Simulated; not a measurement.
# Surface energy of Os(0001) and the energy of a 13-layer slab from a straight line through slab energies

The surface energy of a metal enters estimates of crystallite shape, wetting and the stability of thin films. It can be computed from slabs, but it is then a few eV left over from total energies of many thousands of eV, so a small error in the energy assigned to each bulk atom matters. For the close-packed face of osmium we ask what three slabs of 5, 8 and 10 layers give for the energy of a bulk-like layer and for the surface energy, what they predict for 13 layers, and what happens if the bulk energy is taken from a separate calculation.

## The linear law

A slab with one atom a layer has two faces, each of area A. Suppose it is thick enough that the faces do not feel each other and that an added layer finds the surroundings of the bulk. Each new layer then adds the same energy ε, and what remains is the cost of the two faces:

E(N) = 2Aγ + Nε

The slope is the bulk energy in the slabs' own numerical setting. To keep the digits, we subtract a round multiple of ε₀ and fit

y(N) = E(N) − Nε₀ = 2Aγ + Ns, with s = ε − ε₀

Minimising the sum of squared deviations from this line gives

s = Σ (Nᵢ − N̄)(yᵢ − ȳ) / S_NN, with S_NN = Σ (Nᵢ − N̄)²

2Aγ = ȳ − N̄s

If a bulk energy ε′ from another run is used instead, inserting the linear law shows what follows:

γ′(N) = [E(N) − Nε′] / 2A = γ + N(ε − ε′) / 2A

The second term grows with thickness, so this estimate never settles unless ε′ equals ε.

## Data

| quantity | symbol | value | unit | origin |
| --- | --- | --- | --- | --- |
| total energy of the slab of 5 layers, one atom a layer | E_5 | −56920.2246 | eV | computed [1] |
| total energy of the slab of 8 layers, one atom a layer | E_8 | −91073.8897 | eV | computed [1] |
| total energy of the slab of 10 layers, one atom a layer | E_10 | −1.138429757×10⁵ | eV | computed [1] |
| area of the surface cell | A | 6.502 | Å² | from the cell, at the measured lattice constant |
| round value near the energy a layer, taken off to keep the numbers small | ε_0 | −11384.55 | eV | chosen origin |
| energy an atom of bulk Os, separate run at its relaxed volume | ε' | −11384.5502 | eV | computed [2] |

[1] Computed: unnamed code, plane-wave DFT, PBE, built-in PAW.

[2] Computed: unnamed code, plane-wave PAW DFT, PBE; relaxation of a reference phase for chemical potentials.

Constants: 16.0218 J/m² per eV/Å².

The slabs are unrelaxed cuts at the measured lattice constant. Starting structures of one or more of the runs came from the Crystallography Open Database.

## The fit

Taking off the multiples of ε₀ leaves

y₅ = −56920.2246 + 5 × 11384.55 = 2.5254 eV

y₈ = −91073.8897 + 8 × 11384.55 = 2.5103 eV

y₁₀ = −113842.9757 + 10 × 11384.55 = 2.5243 eV

The means and the spread in thickness are

N̄ = (5 + 8 + 10) / 3 = 7.6667

ȳ = (2.5254 + 2.5103 + 2.5243) / 3 = 2.5200 eV

S_NN = (5 − 7.6667)² + (8 − 7.6667)² + (10 − 7.6667)² = 12.667

In the numerator of the slope, the slabs of 5 and 8 layers together contribute

(5 − 7.6667)(2.5254 − 2.5200) + (8 − 7.6667)(2.5103 − 2.5200) = −0.01763 eV

and the slab of 10 layers contributes

(10 − 7.6667)(2.5243 − 2.5200) = 0.01003 eV

Hence

s = (−0.01763 + 0.01003) / 12.667 = −6.00×10⁻⁴ eV

ε = −11384.55 − 0.0006 = −11384.5506 eV

The intercept and the surface energy follow, with 1 eV/Å² = 16.0218 J/m²:

2Aγ = 2.5200 + 7.6667 × 6.00×10⁻⁴ = 2.525 eV

γ = 2.525 / (2 × 6.502) × 16.0218 = 3.11 J/m²

For 13 layers the line predicts

y₁₃ = 2.525 − 13 × 6.00×10⁻⁴ = 2.517 eV

so that E(13) = 13ε₀ + 2.517 eV.

## With the separate bulk energy

The fitted slope and the separate run differ by

ε − ε′ = −11384.5506 + 11384.5502 = −0.0004 eV = −0.40 meV

The slab of 10 layers then gives

γ′ = (−113842.9757 + 10 × 11384.5502) / (2 × 6.502) × 16.0218 = 3.11 J/m²

and the expected drift for each added layer is

dγ′/dN = −0.0004 / (2 × 6.502) × 16.0218 = −4.9×10⁻⁴ J/m²

On these figures the outside bulk energy looks harmless. Whether it is depends on how well three slabs fix the slope, which the thicker slab can test.

| step | symbol | value | unit |
| --- | --- | --- | --- |
| energy of 5 layers less 5 ε₀ | y_5 | 2.5254 | eV |
| energy of 8 layers less 8 ε₀ | y_8 | 2.5103 | eV |
| energy of 10 layers less 10 ε₀ | y_10 | 2.5243 | eV |
| mean number of layers | N̄ | 7.6667 | – |
| mean of y | ȳ | 2.5200 | eV |
| sum of squared deviations of N | S_NN | 12.667 | – |
| slope of y against N | s | −6.00×10⁻⁴ | eV |
| energy of a bulk-like layer | ε | −11384.5506 | eV |
| intercept: energy of the two faces | 2Aγ | 2.525 | eV |
| surface energy | γ | 3.11 | J/m² |
| predicted energy of 13 layers less 13 ε₀ | y_13 | 2.517 | eV |
| slope less separate bulk energy | ε- ε' | −0.40 | meV |
| estimate from the slab of 10 layers with the separate bulk energy | γ' | 3.11 | J/m² |
| drift of that estimate an added layer | dγ'/dN | −4.9×10⁻⁴ | J/m² |

## Comparison with the thicker slab

| quantity | by hand | reference | unit | hand value less reference |
| --- | --- | --- | --- | --- |
| energy of the 13-layer slab less 13 ε₀ | 2.517 | 2.554 (a) | eV | −0.037 |
| surface energy | 3.11 | 2.99 (b) | J/m² | +0.12 (+4.0 %) |

(a) Full calculation, as in [1].

(b) Full calculation at the same level: line through the slabs of 10 and 13 layers.

Both references are computed at the same level as the slabs in the fit. They are not two independent tests, since both rest on the 13-layer slab. The remaining members of the series help to locate the error.

Slab energies: the other members of the series, which the estimate doesn't use (computed: unnamed code, plane-wave DFT, PBE, built-in PAW):

| layers | E − Nε₀ (eV) |
| --- | --- |
| 1 | 2.900 |
| 2 | 2.421 |
| 3 | 2.383 |
| 4 | 2.478 |
| 6 | 2.485 |

From 6 to 13 layers, y rises from 2.485 to 2.554 eV, or by about 10 meV a layer. From 10 to 13 layers the rise is again about 10 meV a layer, and the slab of 8 layers lies only about 6 meV off the same line. The four thickest slabs therefore agree on a slope that the fit missed. Continued down to 5 layers, their line passes about 0.05 eV below the computed value, while at 3 layers it passes about 0.07 eV above it. The linear law is thus not yet reliable at 5 layers. Quantum-size oscillations, sampled with a fixed k mesh, are a likely cause, though this is a conjecture.

The formula for s shows what the high 5-layer energy does to the fit. Raising y₅ by 0.05 eV changes the slope by 0.05 × (−2.7)/13, or about −10 meV a layer. It raises the intercept by about 0.10 eV, hence γ by about 0.12 J/m², and lowers the prediction for 13 layers by about 0.04 eV. This one slab accounts for both misses.

The reference surface energy is the better value here. A wobble of 5 meV in either of its two slabs would move it by only about 0.03 J/m².

## What the outside bulk energy does

The agreement between γ and γ′ at 3.11 J/m² is accidental: the distorted slope happens to fall close to ε′. The thicker slabs put ε about 10 meV above ε′, so γ′ should drift upwards by roughly 0.012 J/m² a layer. At 10 layers this has built up to about 0.12 J/m², which is the excess of γ′ over the reference.

The separate run used a relaxed volume, another k mesh and a smaller smearing width. Strain has the right sign, because the slabs are held at the measured lattice constant and not at the one that minimises the computed energy. The relaxed volume is about 1.5 per cent larger than that of the slabs. In a metal as stiff as osmium this mismatch costs roughly 4 meV an atom, so strain supplies part of the difference but not all of it. The rest must come from the numerical settings and from the remaining wobble of the slab energies.

## What limits the accuracy

The limiting input is the energy of the 5-layer slab. An error of 10 meV in it moves γ by about 0.02 J/m² in the same direction. The area enters only as a factor: γ varies as 1/A, so one per cent in A changes γ by one per cent, against the 4 per cent by which the fit missed. The remedy is to start the fit at about 6 layers and keep a wide span of thickness, since an error in the slope reaches the intercept multiplied by the mean number of layers.

Even then the result belongs to an unrelaxed surface in PBE. Relaxation would lower it by a per cent or two on a close-packed face, whereas PBE tends to give surface energies of metals that are too low, so the close agreement among thick slabs does not measure the distance to experiment.

Measured cost of this study's runs, whether or not they are used above (PBE, Os, cutoff 420 eV), on shared hosts:

| run | atoms | k-mesh | hardware | wall time |
| --- | --- | --- | --- | --- |
| SCF | 1 | 17×17×1 | 2 threads of Arm Neoverse N1 | 9.4 s |
| SCF | 2 | 17×17×1 | 2 threads of Arm Neoverse N1 | 13 s |
| SCF | 3 | 17×17×1 | 2 threads of Arm Neoverse N1 | 23 s |
| SCF | 4 | 17×17×1 | 2 threads of Arm Neoverse N1 | 34 s |
| SCF | 5 | 17×17×1 | 2 threads of Arm Neoverse N1 | 49 s |
| SCF | 6 | 17×17×1 | 2 threads of Arm Neoverse N1 | 52 s |
| SCF | 8 | 17×17×1 | 2 threads of Arm Neoverse N1 | 95 s |
| SCF | 10 | 17×17×1 | 2 threads of Arm Neoverse N1 | 2.5 min |
| SCF | 13 | 17×17×1 | 2 threads of Arm Neoverse N1 | 4.1 min |
| cell relaxation | 2 | 16×16×9 | 1 thread of Intel Xeon at 2.80GHz (Skylake/Cascade Lake) | 23 s |
